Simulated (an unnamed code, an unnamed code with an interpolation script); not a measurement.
## G0W0 band structure of SnS (Pnma)

G0W0 gives levels on a mesh alone; what do the bands of SnS (Pnma) look like between the points?

Method: PBE, Wannier functions and G0W0, plane waves, PAW, in the unnamed code.

**Experimental background.**

- Gap 1.3 eV: optical gap for polarisation along zigzag (a) direction, approximate; spectroscopic ellipsometry; 300 K; bulk crystal (single crystal, temperature-gradient growth) (“Anisotropic Behavior of Excitons in Single Crystal alpha-SnS”, 2020, arxiv:2007.03449).

- Gap 1.07 eV: experimental band gap of bulk SnS, quoted; ceramic (bulk SnS from earlier work) (quoted in “Enhanced Thermoelectric Performance of Tin(II) Sulfide Thin Films Prepared by Aerosol Assisted Chemical Vapor Deposition”, 2023, pmc:10131136).

- Gap 1.05 eV: indirect optical gap; diffuse reflectance UV-Vis spectroscopy; ceramic (sintered textured pellet) (“Topotactic anion-exchange in thermoelectric nanostructured layered tin chalcogenides with reduced selenium content”, 2018, pmc:5939836).

- Gap 1.09 eV: fundamental indirect gap at room temperature; optical absorption; 300 K; bulk crystal (exfoliated Bridgman single crystal) (“Linear dichroism of the optical properties of SnS and SnSe van der Waals crystals”, 2024, arxiv:2409.17412).

- Gap 1.29 eV: direct gap from Tauc plot, p-type film, Tsub 333 C; UV-Vis-IR transmittance, Tauc plot; film (RF-sputtered Cl-containing p-type film without S plasma, 190 nm) on SiO2 glass (“n-type electrical conduction in SnS thin films”, 2021, arxiv:2107.05280).

This is a selection; 5 further reports are not listed.

Most raw output is cut from this account.

### Step 1. The starting structure

Symmetry: Pnma, No. 62, orthorhombic system. The conventional cell has a = 11.200 Å, b = 3.987 Å, c = 4.334 Å, α = 90.00°, β = 90.00°, γ = 90.00°. Nearest to Sn lie 3 S at 2.63 to 2.67 Å. Nearest to S lie 3 Sn at 2.63 to 2.67 Å. Farther neighbours and most contacts between anions are not listed.

The cell and positions come from the Crystallography Open Database and are kept as given unless a step says otherwise.

### Step 2. PBE bands

Levels along a band path, at the cheap level, show where the edges lie and whether the meshes to come will hold them.

This step: DFT, PBE, plane waves, PAW; PAW set soft_1.

File input.yaml:

```yaml
crystal:
  lattice:
    - [11.2, 0.0, 0.0]
    - [0.0, 3.987, 0.0]
    - [0.0, 0.0, 4.334]
  atoms:
    - { symbol: Sn, position: [0.1194, 0.25, 0.1198] }
    - { symbol: Sn, position: [0.3806, 0.75, 0.6198] }
    - { symbol: Sn, position: [0.6194, 0.25, 0.3802] }
    - { symbol: Sn, position: [0.8806, 0.75, 0.8802] }
    - { symbol: S, position: [0.8508, 0.25, 0.4793] }
    - { symbol: S, position: [0.6492, 0.75, 0.9793] }
    - { symbol: S, position: [0.3508, 0.25, 0.0207] }
    - { symbol: S, position: [0.1492, 0.75, 0.5207] }
kpoints:
  mp_grid: { grid: [2, 4, 4] }
  band_path:
    path:
      - [[0.0, 0.0, 0.0], [0.5, 0.0, 0.0], [0.5, 0.5, 0.0], [0.0, 0.5, 0.0], [0.0, 0.0, 0.0], [0.0, 0.0, 0.5], [0.5, 0.0, 0.5], [0.5, 0.5, 0.5], [0.0, 0.5, 0.5], [0.0, 0.0, 0.5]]
      - [[0.5, 0.0, 0.0], [0.5, 0.0, 0.5]]
      - [[0.0, 0.5, 0.0], [0.0, 0.5, 0.5]]
      - [[0.5, 0.5, 0.0], [0.5, 0.5, 0.5]]
    npoints: 10
hamiltonian:
  xc: pbe
  pseudopotentials: { kind: paw, paw: { folder: soft_1 } }
scf:
  occupations: { method: fermi_dirac, width: 0.02 }
  n_extra_bands: 102
output:
  eigenvalues: true
  forces: true
  stress: true
  fatbands: true
  write_density: true
  write_potential: true
  elf: true
  volumetric_format: npy
```

The run is started by

```console
dft run input.yaml --threads 3 --pin off --max-ram 92160MiB --backend cuda --events-out ev --progress --plain --runs-dir out --devices 1 --max-vram 13GiB
```

Run time: 19 s. Hardware: 1 × NVIDIA H100 80GB HBM3 (shared by 6 runs) with 3 threads of AMD EPYC 7R13 (Zen 3), shared host; peak memory 1.2 GiB; 43 s of CPU time.

Numbers from this step:

```
pressure             : 2.319 GPa
filled bands         : 40
gap                  : 0.8029 eV
valence top at       : k = (0.000, 0.000, 0.450)
conduction bottom at : k = (0.000, 0.300, 0.000)
least direct gap     : 0.9341 eV
```

The gap is indirect, with the least direct gap 0.13 eV higher.

Electronic bands along the path, in eV, zero at the top of the highest nominally filled band:

```
    point  band 37  band 38  band 39  band 40  band 41  band 42  band 43  band 44
        Γ    -1.93    -1.22    -0.82    -0.56     0.92     2.91     2.96     3.03
  halfway    -1.99    -1.76    -0.75    -0.58     1.61     2.72     2.79     3.13
        X    -2.15    -2.15    -0.65    -0.65     2.64     2.64     2.69     2.69
  halfway    -1.68    -1.68    -0.55    -0.55     1.78     1.78     2.73     2.73
        S    -1.11    -1.11    -1.11    -1.11     1.63     1.63     1.63     1.63
  halfway    -1.11    -1.11    -1.01    -1.01     1.38     1.38     1.72     1.72
        Y    -1.04    -1.04    -0.95    -0.95     1.25     1.25     1.65     1.65
  halfway    -1.76    -0.86    -0.80    -0.27     1.15     1.41     2.52     2.63
        Γ    -1.93    -1.22    -0.82    -0.56     0.92     2.91     2.96     3.03
  halfway    -1.37    -1.18    -0.59    -0.30     1.38     1.48     2.47     2.59
        Z    -1.00    -1.00    -0.11    -0.11     1.49     1.49     1.97     1.97
  halfway    -0.87    -0.87    -0.08    -0.08     1.44     1.44     1.97     1.97
        U    -0.79    -0.79    -0.07    -0.07     1.44     1.44     1.92     1.92
  halfway    -1.73    -1.73    -1.29    -1.29     2.48     2.48     3.16     3.16
        R    -1.68    -1.68    -1.68    -1.68     2.63     2.63     2.63     2.63
  halfway    -2.13    -2.13    -1.49    -1.49     2.66     2.66     2.84     2.84
        T    -2.43    -2.43    -1.49    -1.49     2.79     2.79     2.97     2.97
  halfway    -1.59    -1.59    -0.95    -0.95     1.62     1.62     3.14     3.14
        Z    -1.00    -1.00    -0.11    -0.11     1.49     1.49     1.97     1.97
jump to X    -2.15    -2.15    -0.65    -0.65     2.64     2.64     2.69     2.69
  halfway    -1.19    -1.19    -0.77    -0.77     2.02     2.02     2.83     2.83
        U    -0.79    -0.79    -0.07    -0.07     1.44     1.44     1.92     1.92
jump to Y    -1.04    -1.04    -0.95    -0.95     1.25     1.25     1.65     1.65
  halfway    -2.23    -2.23    -0.95    -0.95     1.41     1.41     2.92     2.92
        T    -2.43    -2.43    -1.49    -1.49     2.79     2.79     2.97     2.97
jump to S    -1.11    -1.11    -1.11    -1.11     1.63     1.63     1.63     1.63
```

ELF in the ac plane at fractional y = 0.250, with atoms of Sn and S within 0.2 Å of it. It is the smooth field of the valence electrons, not physical close to the nuclei.

Ten even steps from '_' (0.00) to '@' (0.88), each cell a mean:
```
++++==--------==%%@@**::**@@%%==______________________________..
--++++++==--::--**%%@@%%@@%%**::__________________..::::::..____
__::----::......--**##%%##++--____....::....____::==****++==..__
________________..::====--::..__..==++==--::..::++##%%@@%%##==..
____________________......____..==**++====--::--##@@##**%%@@##--
..____________________________::**++--::..::--==%%@@--__--@@@@++
......::......________..______--++==..____..::==%%@@==__==@@@@++
..::----::::......::==++==::..::====..______::--##@@%%##@@@@%%--
::----::..::::::--**%%@@%%**--..--==::..__..::::++%%@@@@@@%%++..
====..____..::--**@@@@@@@@@@##::::----::::::::..::==**##**==::..
++==..______::--%%@@**--##@@@@==....::::::::..____..::::......::
**==::____..--==%%@@--__--@@@@++..__........__________________--
```
Columns run along a (11.2 Å), rows up along c (4.3 Å). Atoms in or near the plane, at fractional coordinates: Sn at (0.12, 0.12), Sn at (0.62, 0.38), S at (0.85, 0.48), S at (0.35, 0.02).

Electrostatic potential energy in the ac plane at fractional y = 0.250, with atoms of Sn and S within 0.2 Å of it. With pseudopotentials it is smooth inside the atoms' cores, unlike the true potential.

Ten even steps from '_' (-31 eV) to '@' (12 eV), each cell a mean:
```
@@%%++--::==##%%%%==______==%%@@@@@@@@@@@@@@@@@@@@@@@@@@@@@@@@@@
@@@@%%####%%%%@@@@##++--==##@@@@@@@@@@@@@@@@@@@@@@@@@@@@@@@@@@@@
@@@@@@@@@@@@@@@@@@@@%%%%%%@@@@@@@@@@@@@@@@@@@@@@@@@@@@@@@@@@@@@@
@@@@@@@@@@@@@@@@@@@@@@@@@@@@@@@@@@@@@@%%%%%%@@@@@@%%##**##%%@@@@
@@@@@@@@@@@@@@@@@@@@@@@@@@@@@@@@@@%%##++++**%%@@%%**..__..**@@@@
@@@@@@@@@@@@@@@@@@@@@@@@@@@@@@@@@@**------::++%%%%--__..__--%%@@
@@@@@@%%%%%%@@@@@@@@@@@@@@@@@@@@%%==--@@@@==--##%%--__..__--%%@@
@@%%##++++**%%@@@@@@@@@@@@@@@@@@%%====@@@@++--##%%**::__::**@@@@
%%**------::++%%@@@@%%%%%%@@@@@@%%++::++++::==%%@@%%##**##@@@@@@
%%==--%%%%==--##%%##==--==##@@@@@@%%++----==##%%@@@@@@@@@@@@@@@@
%%====@@@@++--##%%==______==%%@@@@@@%%####%%%%@@@@@@@@@@@@@@@@@@
%%++::****--==%%##::__::__::%%@@@@@@@@@@@@@@@@@@@@@@@@@@@@@@@@@@
```
Columns run along a (11.2 Å; values clipped at the 3rd and 97th percentile), rows up along c (4.3 Å). Atoms in or near the plane, at fractional coordinates: Sn at (0.12, 0.12), Sn at (0.62, 0.38), S at (0.85, 0.48), S at (0.35, 0.02).

### Step 3. Wannier functions (S:3p Sn:5s Sn:5p) on 4×8×8

Localised functions give a small Hamiltonian that interpolates between mesh points at no cost.

This step: maximally localised Wannier functions, PBE, plane waves, PAW; PAW set soft_1.

input.yaml, the sections that differ from step 2:

```yaml
kpoints:
  mp_grid: { grid: [2, 4, 4] }
scf:
  occupations: { method: fixed }
  n_extra_bands: 102
output:
  wannier:
    kmesh: [4, 8, 8]
    projections:
      - { species: S, l: p, shell: 3 }
      - { species: Sn, l: s, shell: 5 }
      - { species: Sn, l: p, shell: 5 }
    minimise: true
    write_hr: true
    seedname: w
    conv_tol: 1.0e-06
    max_iter: 20000
    stability_check: false
    disentanglement:
      window: [0.01, 15.88]
      frozen_window: [0.01, 11.84]
      conv_tol: 1.0e-08
# crystal, hamiltonian: as in step 2
```

The job ended after 38 s (1 × NVIDIA H100 80GB HBM3 (shared by 6 runs) with 3 threads; peak memory 1.5 GiB; 60 s of CPU time).

Numbers from this step:

```
gauge-invariant spread     : 65.27 Å²
diagonal spread            : 0.3148 Å²
off-diagonal spread        : 7.981 Å²
total spread               : 73.56 Å²
least projectability       : 0.3275
localisation steps         : 1219
disentanglement steps      : 114
r.m.s. interpolation error : 0.001367 eV
r.m.s. error near the gap  : 0.001967 eV
```

Near the gap the model misses directly solved bands by 2.0 meV r.m.s. and by 23 meV at most in the window tested. This tests the starting bands, not the corrections carried with them.

Wannier functions, by row:

```
function  x (Å)  y (Å)  z (Å)  spread (Å²)  nearest atom  distance (Å)
       1  9.514  0.997  2.037        1.856            S5         0.043
       2  9.603  0.997  2.134         1.99            S5         0.093
       3  9.507  0.997  2.056        1.812            S5         0.031
       4  7.286   2.99  4.204        1.856            S6         0.043
       5  7.197   2.99  4.301         1.99            S6         0.093
       6  7.293   2.99  4.223        1.812            S6         0.031
       7  3.914  0.997   0.13        1.856            S7         0.043
       8  4.003  0.997  0.033         1.99            S7         0.093
       9  3.907  0.997  0.111        1.812            S7         0.031
      10  1.686   2.99  2.297        1.856            S8         0.043
      11  1.597   2.99    2.2         1.99            S8         0.093
      12  1.693   2.99  2.278        1.812            S8         0.031
      13  1.863  0.996  1.014        3.428           Sn1         0.722
      14  3.737  2.991  3.181        3.428           Sn2         0.722
      15  7.463  0.996  1.153        3.428           Sn3         0.722
      16  9.337  2.991   3.32        3.428           Sn4         0.722
      17  1.436  0.349  0.082        3.006           Sn1         0.788
      18  0.637  0.997  0.874        3.293           Sn1         0.785
      19  1.436  1.645  0.083        3.006           Sn1         0.788
      20  4.164  3.638  2.249        3.006           Sn2         0.788
      21  4.963   2.99  3.041        3.293           Sn2         0.785
      22  4.164  2.342   2.25        3.006           Sn2         0.788
      23  7.036  0.349  2.085        3.006           Sn3         0.788
      24  6.237  0.997  1.293        3.293           Sn3         0.785
      25  7.036  1.645  2.084        3.006           Sn3         0.788
      26  9.764  3.638  4.252        3.006           Sn4         0.788
      27  10.56   2.99   3.46        3.293           Sn4         0.785
      28  9.764  2.342  4.251        3.006           Sn4         0.788
```

Frozen up to 3.50 eV; above it the model need not follow the bands. Electronic bands along the path, in eV, zero at the valence-band top:

(Unchanged from step 2.)

The same for Kohn-Sham, solved directly:

```
point  band 37  band 38  band 39  band 40  band 41  band 42  band 43  band 44
    Γ    -1.93    -1.22    -0.82    -0.56     0.92     2.91     2.96     3.03
    X    -2.15    -2.15    -0.65    -0.65     2.64     2.64     2.69     2.69
    S    -1.11    -1.11    -1.11    -1.11     1.63     1.63     1.63     1.63
    Y    -1.04    -1.04    -0.95    -0.95     1.25     1.25     1.65     1.65
    Γ    -1.93    -1.22    -0.82    -0.56     0.92     2.91     2.96     3.03
    Z    -1.00    -1.00    -0.11    -0.11     1.49     1.49     1.97     1.97
    U    -0.79    -0.79    -0.07    -0.07     1.44     1.44     1.92     1.92
    R    -1.68    -1.68    -1.68    -1.68     2.63     2.63     2.63     2.63
    T    -2.43    -2.43    -1.49    -1.49     2.79     2.79     2.97     2.97
    Z    -1.00    -1.00    -0.11    -0.11     1.49     1.49     1.97     1.97
    X    -2.15    -2.15    -0.65    -0.65     2.64     2.64     2.69     2.69
    U    -0.79    -0.79    -0.07    -0.07     1.44     1.44     1.92     1.92
    Y    -1.04    -1.04    -0.95    -0.95     1.25     1.25     1.65     1.65
    T    -2.43    -2.43    -1.49    -1.49     2.79     2.79     2.97     2.97
```

### Step 4. G0W0 at every point of the mesh: 2×4×4 mesh, 727 empty bands, screening to 140 eV, PAW set soft_1 files

Now the one-shot GW correction: screening in the RPA, then the self-energy of the levels asked for.

This step: G0W0 on PBE, plane waves, PAW; PAW set soft_1.

input.yaml, the sections that differ from step 3:

```yaml
scf:
  occupations: { method: fixed }
gw:
  n_empty_bands: 727
  ecut_chi: 140.0
  qp_bands: [v16, c10]
  screening: { model: contour_deformation }
# crystal, kpoints, hamiltonian: as in step 3
# output: removed
```

Run time: 1.9 min. Hardware: 1 × NVIDIA H100 80GB HBM3 (shared by 6 runs) with 3 threads; peak memory 2.5 GiB.

Numbers from this step:

```yaml
bands_summed: 767
rpa_eps_infinity_on_this_mesh_eigenvalues: 12.50, 13.14, 17.35
plane_waves_in_the_screening_matrix: 735
q_points_in_the_mesh: 32
g0w0_gap_on_the_mesh: 1.321 eV
k_of_the_valence_top: -0.5, 0, -0.5
k_of_the_conduction_bottom: 0, 0, 0
starting_gap_on_the_mesh: 0.9904 eV
z_at_the_valence_top: 0.7566
z_at_the_conduction_bottom: 0.7774
least_direct_g0w0_gap_on_the_computed_points: 1.773 eV
```

The gap on the mesh goes from 0.99 eV to 1.32 eV, a correction of +0.33 eV. Between the two edge states, bare exchange in place of the xc potential would open the gap by 4.16 eV, and correlation takes back 3.83 eV. The start differs from the 0.80 eV found before because this mesh misses an edge.

### Step 5. Interpolating the corrections

A script adds the corrections, carried to the Wannier functions and back, to the PBE levels, along the path and on a 4×13×13 mesh.

- G0W0 gap over the zone: 0.956 eV
- starting gap over the zone: 0.761 eV
- least direct G0W0 gap: 1.156 eV
- G0W0 gap on the mesh: 1.321 eV
- valence width, start: 8.182 eV
- valence width, G0W0: 8.331 eV
- gap by a rigid shift: 1.091 eV

Levels solved directly plus the interpolated quasiparticle correction. Limits: finite bands, cutoff and mesh; no spin-orbit coupling; coarse k mesh. Quasiparticle bands along the path, in eV, zero at the valence-band top of each set:

```
    point  band 37  band 38  band 39  band 40  band 41  band 42
        Γ    -2.07    -1.36    -0.96    -0.66     1.21     3.21
  halfway    -2.13    -1.89    -0.88    -0.68     1.90     3.05
        X    -2.29    -2.29    -0.76    -0.76     3.00     3.00
  halfway    -1.83    -1.83    -0.66    -0.66     2.08     2.08
        S    -1.26    -1.26    -1.26    -1.26     1.94     1.94
  halfway    -1.25    -1.25    -1.17    -1.17     1.68     1.68
        Y    -1.18    -1.18    -1.12    -1.12     1.53     1.53
  halfway    -1.92    -1.00    -0.94    -0.35     1.42     1.73
        Γ    -2.07    -1.36    -0.96    -0.66     1.21     3.21
  halfway    -1.54    -1.27    -0.68    -0.37     1.72     1.78
        Z    -1.10    -1.10    -0.13    -0.13     1.78     1.78
  halfway    -0.97    -0.97    -0.11    -0.11     1.73     1.73
        U    -0.90    -0.90    -0.11    -0.11     1.75     1.75
  halfway    -1.89    -1.89    -1.45    -1.45     2.88     2.88
        R    -1.85    -1.85    -1.85    -1.85     2.96     2.96
  halfway    -2.32    -2.32    -1.66    -1.66     3.01     3.01
        T    -2.62    -2.62    -1.66    -1.66     3.16     3.16
  halfway    -1.74    -1.74    -1.09    -1.09     1.96     1.96
        Z    -1.10    -1.10    -0.13    -0.13     1.78     1.78
jump to X    -2.29    -2.29    -0.76    -0.76     3.00     3.00
  halfway    -1.31    -1.31    -0.87    -0.87     2.38     2.38
        U    -0.90    -0.90    -0.11    -0.11     1.75     1.75
jump to Y    -1.18    -1.18    -1.12    -1.12     1.53     1.53
  halfway    -2.40    -2.40    -1.10    -1.10     1.73     1.73
        T    -2.62    -2.62    -1.66    -1.66     3.16     3.16
jump to S    -1.26    -1.26    -1.26    -1.26     1.94     1.94
```

The same for PBE:

```
point  band 37  band 38  band 39  band 40  band 41  band 42
    Γ    -1.93    -1.22    -0.82    -0.56     0.92     2.91
    X    -2.15    -2.15    -0.65    -0.65     2.64     2.64
    S    -1.11    -1.11    -1.11    -1.11     1.63     1.63
    Y    -1.04    -1.04    -0.95    -0.95     1.25     1.25
    Γ    -1.93    -1.22    -0.82    -0.56     0.92     2.91
    Z    -1.00    -1.00    -0.11    -0.11     1.49     1.49
    U    -0.79    -0.79    -0.07    -0.07     1.44     1.44
    R    -1.68    -1.68    -1.68    -1.68     2.63     2.63
    T    -2.43    -2.43    -1.49    -1.49     2.79     2.79
    Z    -1.00    -1.00    -0.11    -0.11     1.49     1.49
    X    -2.15    -2.15    -0.65    -0.65     2.64     2.64
    U    -0.79    -0.79    -0.07    -0.07     1.44     1.44
    Y    -1.04    -1.04    -0.95    -0.95     1.25     1.25
    T    -2.43    -2.43    -1.49    -1.49     2.79     2.79
```

Minima of the lowest conduction band, from levels solved directly at the displaced points, plus the interpolated correction; masses are left empty at degenerate points, on flat bands and where the interpolated correction rules the curvature; G0W0 masses are rough. Conduction valleys, by row:

```
point  k (reciprocal lattice)  valleys in the zone  G0W0 level above the valence top (eV)  PBE level above the valence top (eV)  G0W0 principal masses (m_e)  PBE principal masses (m_e)
    -      -0.000 0.325 0.000                    2                                  0.956                                 0.761            0.105 0.168 0.446           0.125 0.197 0.619
    Γ       0.000 0.000 0.000                    1                                  1.209                                 0.919            0.086 0.907 1.892           0.084 0.988 1.972
    -      -0.000 0.380 0.238                    4                                  1.283                                 1.004            0.131 0.136 2.694           0.135 0.152 2.652
    -       0.000 0.000 0.345                    2                                  1.392                                 1.165                            -                           -
    Y      0.000 -0.500 0.000                    1                                   1.53                                 1.249                            -                           -
```

Second differences of levels solved directly at the displaced points, plus the interpolated correction, at the quasiparticle band edges; no spin-orbit coupling; left empty where the band is flat or the interpolated correction rules the curvature. Effective masses, by row:

```
 carrier               point  Cartesian direction  band  PBE mass (m_e)  G0W0 mass (m_e)
    hole  0.000 0.000 -0.440                  010    40           0.244            0.236
    hole  0.000 0.000 -0.440                  001    40           0.192            0.173
    hole  0.000 0.000 -0.440                  110    40           0.443            0.413
    hole  0.000 0.000 -0.440                  111    40           0.309            0.282
electron  -0.000 0.325 0.000                  100    41           0.642            0.454
electron  -0.000 0.325 0.000                  010    41           0.123            0.104
electron  -0.000 0.325 0.000                  001    41           0.197            0.168
electron  -0.000 0.325 0.000                  110    41           0.207            0.169
electron  -0.000 0.325 0.000                  111    41           0.204            0.169
```

Corrections by starting level (eV, on the run's own energy scale, so only their differences matter):

```
start  correction
-7.94       −0.48
-7.10       −0.51
-5.95       −0.46
-4.28       −0.49
-3.33       −0.50
-2.97       −0.49
-2.38       −0.50
-1.90       −0.48
-1.22       −0.50
-0.48       −0.44
 0.00       −0.38
 1.48       −0.02
 1.72      +0.003
 2.62       +0.01
 3.04       +0.05
 3.62       +0.08
 4.57       +0.08
 5.09       +0.10
```

(Continued in part 2 of 2.)

[Paths, hosts, dates, memory and timing lines, banners, echoed tables and standing remarks are left out of the program output.]

[Logs are printed without paths, hosts, clocks, repeated set-up lines and the standing remarks that a program may print on its own settings, such as how far it seeks lower states.]

[Runs of the session that timed out or met a known fault of the program may be left out.]

[Hosts, paths, dates, database ids (printed as entryN), source tags and the programs' standing remarks are cut or masked in the printed files.]
